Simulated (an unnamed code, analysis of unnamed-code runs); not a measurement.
**Does Ag_K go to the (111) surface of K2S?**

Question: does neutral Ag_K prefer the (111) surface of K2S or the inside, and by how much? The same defect is put at one site in each of several layers from the top towards the middle of one slab. Model: a cell of 36 host atoms with 1 K taken out and 1 Ag put in.

Method: plane-wave PAW DFT, PBEsol; a slab with vacuum, neutral defects, in the unnamed code.

### Step 1. Set-up

The cell holds 36 atoms: 23 K, 1 Ag and 12 S. Cell: a = 10.485 Å, b = 10.485 Å, c = 24.000 Å, α = 90.0°, β = 90.0°, γ = 60.0°. It derives from K2S (space group Fm-3m), repeated 2×2×1. Vacuum lies along c. Nearest the centre at fractional (0.333, 0.334, 0.717): Ag3 at 0.00 Å, S25 at 3.18 Å, S16 at 3.19 Å, S34 at 3.19 Å, K23 at 3.66 Å, K5 at 3.66 Å, K14 at 3.66 Å, K20 at 5.15 Å.

Coordinates:

```xyz
36
Lattice="10.4848 0.0000 0.0000 5.2424 9.0801 0.0000 0.0000 0.0000 24.0000" Properties=species:S:1:pos:R:3
K     2.6121    1.5192    8.8479
K    -0.0074    0.0042   13.0430
Ag    5.2361    3.0308   17.2119
K     5.2355    3.0316   10.9617
K     2.6128    1.5196   15.1550
K    -0.0126    0.0046    6.7922
S    -0.0047    0.0055   16.2166
S     5.2322    3.0329    7.7897
S     2.6141    1.5174   12.0019
K     5.2308    6.0580    8.8508
K     2.6144    4.5441   13.0416
K     7.8598    7.5726   17.2160
K     7.8553    7.5713   10.9618
K     5.2365    6.0587   15.1554
K     2.6086    4.5481    6.7904
S     2.6153    4.5459   16.2145
S     7.8539    7.5720    7.7907
S     5.2350    6.0585   12.0028
K     7.8528    1.5205    8.8487
K     5.2352    0.0070   13.0439
K    10.4777    3.0348   17.2153
K    10.4765    3.0320   10.9614
K     7.8585    1.5204   15.1567
K     5.2304    0.0048    6.7911
S     5.2377    0.0063   16.2145
S    10.4753    3.0326    7.7898
S     7.8581    1.5194   12.0039
K    10.4747    6.0591    8.8520
K     7.8570    4.5465   13.0447
K    13.1033    7.5715   17.2151
K    13.0956    7.5739   10.9640
K    10.4804    6.0621   15.1548
K     7.8543    4.5462    6.7896
S     7.8595    4.5470   16.2166
S    13.0945    7.5725    7.7912
S    10.4784    6.0588   12.0027
```

The cell's shortest repeat is 10.5 Å.

### Step 2. The clean slab

The slab is cut stoichiometric, symmetric and without a dipole, at the in-plane lattice of the database's bulk structure, and all its atoms relax. Miller indices refer to pymatgen's conventional standard cell, whose axes can be ordered otherwise than in the space-group symbol.

slab/input.yaml

```yaml
crystal:
  lattice:
    - [5.242404, 0.0, 0.0]
    - [2.621202, 4.540055, 0.0]
    - [0.0, 0.0, 24.0]
  atoms:
    - { symbol: K, position: [0.3333333, 0.3333333, 0.3662373] }
    - { symbol: K, position: [0.0, 0.0, 0.5445876] }
    - { symbol: K, position: [0.6666667, 0.6666667, 0.7229378] }
    - { symbol: K, position: [0.6666667, 0.6666667, 0.4554124] }
    - { symbol: K, position: [0.3333333, 0.3333333, 0.6337627] }
    - { symbol: K, position: [0.0, 0.0, 0.2770622] }
    - { symbol: S, position: [0.0, 0.0, 0.6783502] }
    - { symbol: S, position: [0.6666667, 0.6666667, 0.3216498] }
    - { symbol: S, position: [0.3333333, 0.3333333, 0.5] }
basis:
  ecutwfc: 420
  xc_grid: 2
hamiltonian:
  xc: pbesol
kpoints:
  mp_grid: { grid: [2, 2, 1] }
scf:
  occupations: { method: fermi_dirac, width: 0.01 }
  max_iter: 100
relax:
  f_tol: 0.01
  max_steps: 100
  random_displacement: { amplitude: 0.03, seed: 353 }
output:
  forces: true
  eigenvalues: true
```

Launch:

```bash
dft run input.yaml --threads 4 --pin off --max-ram 15073MiB --backend cpu --events-out ev --progress --plain --runs-dir out
```

Numbers of over 12 decimals in the logs are rounded to 6 here.

The program printed:

```text
[... repeated set-up lines and file paths are left out, and long positions are rounded to six places ...]
The last accepted step is kept in <dir> (removed where the run ends without a failure and the disk answers)
Engine: dft, aarch64-unknown-linux-gnu
Pseudopotentials: kind: paw
Pseudopotential: K, paw, valence charge 9, recommended cutoff 420 eV (normal), K.paw
Pseudopotential: S, paw, valence charge 6, recommended cutoff 420 eV (normal), S.paw
Functional definition: PBEsol
  exchange = pbesol_x
  correlation = pbesol_c
Crystal: 9 atoms, lattice volume = 571.219 Å³
Basis set: ecut = 420 eV, 11151 PW (Γ), exchange–correlation on 72×72×324 points (8 copies of the dense FFT grid, shifted against one another)
Bands: 45, of which v1, the nominal top of the filled ones, is band 36 counted from 1 (35 counted from 0)
Symmetry: 1 space group operations
k-points: 4
Non-local potential: K, projectors of the file, l = 0: 3, l = 1: 2, l = 2: 2
Non-local potential: S, projectors of the file, l = 0: 2, l = 1: 2, l = 2: 2
PAW form: soft (Blöchl's): semilocal exchange-correlation on the pseudo side does not see the compensation charge
PAW frozen core: K, regenerated for the run's functional, and the local potential with it (the file was generated under x = pbe(κ = 0.804, μ = 0.219515), c = pbe(β = 0.066725))
PAW frozen core: S, regenerated for the run's functional, and the local potential with it (the file was generated under x = pbe(κ = 0.804, μ = 0.219515), c = pbe(β = 0.066725))
PAW one-centre angular grid: K, 110 points (default); XC on 64 Gauss nodes
PAW one-centre angular grid: S, 110 points (default); XC on 64 Gauss nodes
Initial density: superposition of atomic densities (neutral atoms: chi_scale 0, normalization atom), corrected by the library's trained network
Initial wavefunctions: pseudopotential atomic-orbital guess
Functional: x = pbesol(κ = 0.804, μ = 0.123457), c = pbesol(β = 0.046)
SCF iter   1: F=—  HF=-11759.814966 eV  |F-HF|=—  |Δ(HF+E_count)|=         —  Δρ=1.60e-3  dr2=3.95e-2  ethr=1.77e-3  ⟨swp⟩=13.5  Hψ=881  notcnv=0
preconditioner: auto → Resta (q_TF=auto, 1.932 Å⁻¹)  ε∞=1.9  [insulator: Δε(μ)=2.028 eV  Ē_g=12.911 eV  σ=0.010 eV  W_gap=1.00  n_scr=80 (ndim 8)  ℏωp=12.0 eV  f_vac=0.480  D(μ)=0.00/eV (n_scr^D=0)  ε∞_Penn≈1.9  vacuum switching on, ρ_ref=1.2e-2 e/Å³]
SCF iter   2: F=—  HF=-11759.808890 eV  |F-HF|=—  |Δ(HF+E_count)|=   6.08e-3  Δρ=7.20e-4  dr2=3.49e-3  ethr=5.48e-5  ⟨swp⟩=3.2  Hψ=372  notcnv=0  defer=13
SCF iter   3: F=—  HF=-11759.809557 eV  |F-HF|=—  |Δ(HF+E_count)|=   6.68e-4  Δρ=2.89e-4  dr2=5.76e-4  ethr=4.85e-6  ⟨swp⟩=4.8  Hψ=338  notcnv=0  defer=13
SCF iter   4: F=—  HF=-11759.810277 eV  |F-HF|=—  |Δ(HF+E_count)|=   7.19e-4  Δρ=6.50e-5  dr2=3.66e-5  ethr=7.99e-7  ⟨swp⟩=3.2  Hψ=257  notcnv=0  defer=13
SCF iter   5: F=—  HF=-11759.810290 eV  |F-HF|=—  |Δ(HF+E_count)|=   1.32e-5  Δρ=2.07e-5  dr2=3.73e-6  ethr=5.08e-8  ⟨swp⟩=2.0  Hψ=238  notcnv=0  defer=13
SCF iter   6: F=-11759.810290 eV  HF=-11759.810290 eV  |F-HF|=2.52e-7  |Δ(HF+E_count)|=   1.11e-7  Δρ=5.44e-6  dr2=1.47e-7  ethr=3.47e-9  ⟨swp⟩=17.0  Hψ=816  notcnv=0
SCF 1 converged in 6 iterations: F = -11759.810290 eV  dr2 = 1.47e-7
[...]
relax step   1: F+E_penalty+E_count = -11759.81029004 eV  Δ(F+E_penalty+E_count) = +0.000e0 eV  max|allowed force component| = 1.394e-1 eV/Å  Δτ_max = 0.0000 Å  (6 SCF iters, dr2 threshold 2.50e-6 eV, accepted)
[...]
relax step   2: F+E_penalty+E_count = -11759.83068101 eV  Δ(F+E_penalty+E_count) = -2.039e-2 eV  max|allowed force component| = 5.558e-2 eV/Å  Δτ_max = 0.0965 Å  (7 SCF iters, dr2 threshold 1.21e-6 eV, accepted)
[...]
relax step   4: F+E_penalty+E_count = -11759.83639974 eV  Δ(F+E_penalty+E_count) = -3.550e-4 eV  max|allowed force component| = 6.852e-3 eV/Å  Δτ_max = 0.0126 Å  (5 SCF iters, accepted)
SCF converged after 5 iterations
Free energy (F): -11759.836400 eV
Harris-Foulkes:  -11759.836400 eV  (|F-HF|=3.05e-8)
Internal energy: -11759.836400 eV  (E = F + TS)
E sigma→0 (E₀):  -11759.836400 eV
Fermi energy:    0.940377 eV
--- Per-component energies (eV) ---
  E_band       = -883.750746
  E_kinetic    = 1843.607083
  E_local      = -22939.554978  (includes V_loc(G=0)·N_el)
  E_nonlocal   = 166.647435
  E_hartree    = 10741.359611
  E_xc         = -1090.619495
  E_vxc        = -1245.961519  (∫ρ·V_xc dr)
  E_paw        = -6323.197578  (= ΣΔE_a)
  E_vpaw       = -191.206155  (= ΣTr[D̂ρ^β])
  E_aug_tail   = -0.000014  (compensation charges beyond the density's cutoff)
  E_ewald      = 5841.088379
  E_core_change = 0.833159  (= ΣΔE_core)
  E_smearing   = -0.000000  (= −TS)
  E_closure    = 0.000000  (closes the sum)
  Σ components = -11759.836400   (vs F -11759.836400, Δ=0.00e0)
--- Forces (eV/Å), atoms counted from 1 ---
  atom   1  K     -0.00022741     0.00024804    -0.00549846
  atom   2  K      0.00053853     0.00029016     0.00557100
  atom   3  K     -0.00124770     0.00056640     0.00184716
  atom   4  K      0.00020031    -0.00074641    -0.00512620
  atom   5  K     -0.00100713    -0.00025105     0.00606975
  atom   6  K     -0.00102075     0.00006260    -0.00235128
  atom   7  S      0.00220597    -0.00039467    -0.00540194
  atom   8  S      0.00130887    -0.00019989     0.00685317
  atom   9  S     -0.00073387     0.00042479    -0.00195153
  max |Σ_I F_I| component: 1.68e-5 eV/Å
--- Band table (eV) ---
  k-point 0: bands = ["-29.7224", "-29.7220", "-29.2166", "-29.1935", [... 37 left out ...] "4.7399", "4.8074", "5.2435", "5.2437"]
  k-point 1: bands = ["-29.7207", "-29.7203", "-29.1912", "-29.1854", [... 37 left out ...] "4.2921", "4.9189", "5.1184", "5.1735"]
  [... further k-points left out ...]
--- Relaxed structure (4 steps of the walk, 4 accepted, 0 SCFs on fresh bases) ---
  F+E_penalty+E_count = -11759.83639974 eV   max|allowed force component| = 6.852e-3 eV/Å
  atoms:
    - { symbol: K, position: [0.331206, 0.334617, 0.369188] }
    - { symbol: K, position: [-0.002143, 0.001241, 0.543085] }
    - { symbol: K, position: [0.664667, 0.667850, 0.716116] }
    - { symbol: K, position: [0.664496, 0.668024, 0.457150] }
    - { symbol: K, position: [0.331251, 0.334615, 0.631042] }
    - { symbol: K, position: [-0.002051, 0.001301, 0.284114] }
    - { symbol: S, position: [-0.002275, 0.001274, 0.675012] }
    - { symbol: S, position: [0.664440, 0.667986, 0.325200] }
    - { symbol: S, position: [0.331269, 0.334586, 0.500135] }
```

Elapsed: 7.4 s, on 4 threads of Arm Neoverse V1, shared host; peak memory 0.82 GiB.

Step by step:

```csv
step,energy less that of the first step (eV),largest force component (eV/Å)
1,0.0000,0.1394
2,-0.0204,0.0556
3,-0.0258,0.0231
4,-0.0261,0.0069
```

The atoms that moved most (Å, from the sites as typed, ahead of the random displacement, the mean shift of all atoms taken out):

```csv
atom,dx,dy,dz,length
K3,0.000,0.000,-0.166,0.166
K6,0.000,0.000,0.166,0.166
S7,-0.001,0.000,-0.083,0.083
S8,0.000,0.000,0.082,0.082
K5,0.000,0.000,-0.068,0.068
K1,0.000,0.000,0.068,0.068
K4,0.000,0.000,0.039,0.039
K2,0.000,0.000,-0.039,0.039
```

With the common shift taken out, atoms move by up to 0.17 Å from the bulk-cut sites, and by up to 0.17 Å along the normal.

On a dense mesh the slab's energy differs by 15 meV an atom, so the supercells take one more k-point along each vector.

### Step 3. Does the supercell reconstruct?

The clean supercell is relaxed from displaced atoms, since a reconstruction that only the larger cell allows would otherwise be counted to the defect.

pristine.relax/input.yaml

```yaml
crystal:
  lattice:
    - [10.484808, 0.0, 0.0]
    - [5.242404, 9.08011, 0.0]
    - [0.0, 0.0, 24.0]
  atoms:
    - { symbol: K, position: [0.16560317, 0.16730873, 0.36918802] }
    - { symbol: K, position: [-0.00107146, 0.00062036, 0.54308458] }
    - { symbol: K, position: [0.33233326, 0.3339248, 0.71611603] }
    - { symbol: K, position: [0.33224789, 0.33401198, 0.45714955] }
[... 26 atom lines left out ...]
    - { symbol: K, position: [0.83224789, 0.83401198, 0.45714955] }
    - { symbol: K, position: [0.6656254, 0.66730732, 0.63104186] }
    - { symbol: K, position: [0.49897433, 0.50065035, 0.28411409] }
    - { symbol: S, position: [0.49886257, 0.50063689, 0.67501204] }
    - { symbol: S, position: [0.83221986, 0.83399297, 0.32519973] }
    - { symbol: S, position: [0.66563447, 0.667293, 0.50013465] }
basis:
  ecutwfc: 420
  xc_grid: 2
hamiltonian:
  xc: pbesol
kpoints:
  mp_grid: { grid: [2, 2, 1] }
scf:
  occupations: { method: fermi_dirac, width: 0.01 }
  max_iter: 80
output:
  forces: true
relax:
  f_tol: 0.015
  max_steps: 80
  random_displacement: { amplitude: 0.05, seed: 362 }
```

The program printed:

```text
[...]
Crystal: 36 atoms, lattice volume = 2284.877 Å³
Basis set: ecut = 420 eV, 44739 PW (Γ), exchange–correlation on 144×144×324 points (8 copies of the dense FFT grid, shifted against one another)
Bands: 180, of which v1, the nominal top of the filled ones, is band 144 counted from 1 (143 counted from 0)
Symmetry: 1 space group operations
k-points: 4
[...]
SCF iter   1: F=—  HF=-47039.841442 eV  |F-HF|=—  |Δ(HF+E_count)|=         —  Δρ=1.92e-3  dr2=1.96e-1  ethr=1.77e-3  ⟨swp⟩=7.8  Hψ=3057  notcnv=0  defer=52
[...]
SCF iter   6: F=-47039.810302 eV  HF=-47039.810301 eV  |F-HF|=1.50e-6  |Δ(HF+E_count)|=   3.02e-6  Δρ=6.60e-6  dr2=9.14e-7  ethr=1.95e-9  ⟨swp⟩=4.0  Hψ=2058  notcnv=0
SCF 1 converged in 6 iterations: F = -47039.810302 eV  dr2 = 9.14e-7
[...]
- { symbol: S, position: [-0.001639, 0.000161, 0.675794] }
    - { symbol: S, position: [0.331130, 0.333568, 0.324675] }
    - { symbol: S, position: [0.164873, 0.166671, 0.500181] }
    - { symbol: K, position: [0.164423, 0.666732, 0.368887] }
    - { symbol: K, position: [-0.001757, 0.499995, 0.543502] }
[...]
- { symbol: S, position: [-0.001769, 0.500195, 0.675704] }
    - { symbol: S, position: [0.331232, 0.833462, 0.324713] }
    - { symbol: S, position: [0.164793, 0.666781, 0.500218] }
[...]
- { symbol: S, position: [0.498312, 0.000251, 0.675707] }
    - { symbol: S, position: [0.831213, 0.333534, 0.324677] }
    - { symbol: S, position: [0.664918, 0.166887, 0.500265] }
[...]
- { symbol: K, position: [0.831931, 0.833407, 0.717398] }
    - { symbol: K, position: [0.831059, 0.833671, 0.456935] }
    - { symbol: K, position: [0.664883, 0.667176, 0.631550] }
    - { symbol: K, position: [0.497887, 0.500231, 0.283000] }
    - { symbol: S, position: [0.498345, 0.500316, 0.675794] }
    - { symbol: S, position: [0.831029, 0.833523, 0.324736] }
    - { symbol: S, position: [0.664871, 0.666818, 0.500213] }
[key lines of the parts left out:]
SCF converged after 7 iterations
Free energy (F): -47039.901769 eV
Fermi energy:    0.912792 eV
```

Elapsed: 73 s, on 4 threads; peak memory 6.8 GiB.

Atoms end at most 0.03 Å from the small cell's positions, so the small cell's structure is at least a local minimum.

(Part 1 of 2 ends here.)

[Logs are printed without paths, hosts, clocks, repeated set-up lines and the standing remarks that a program may print on its own settings, such as how far it seeks lower states.]

[Hosts, paths, dates, database ids (printed as entryN), source tags and the programs' standing remarks are cut or masked in the printed files.]

[Maps of the electrostatic potential energy from the unnamed code leave out the sawtooth potential of an applied field or a dipole correction, so their vacuum need not be flat.]
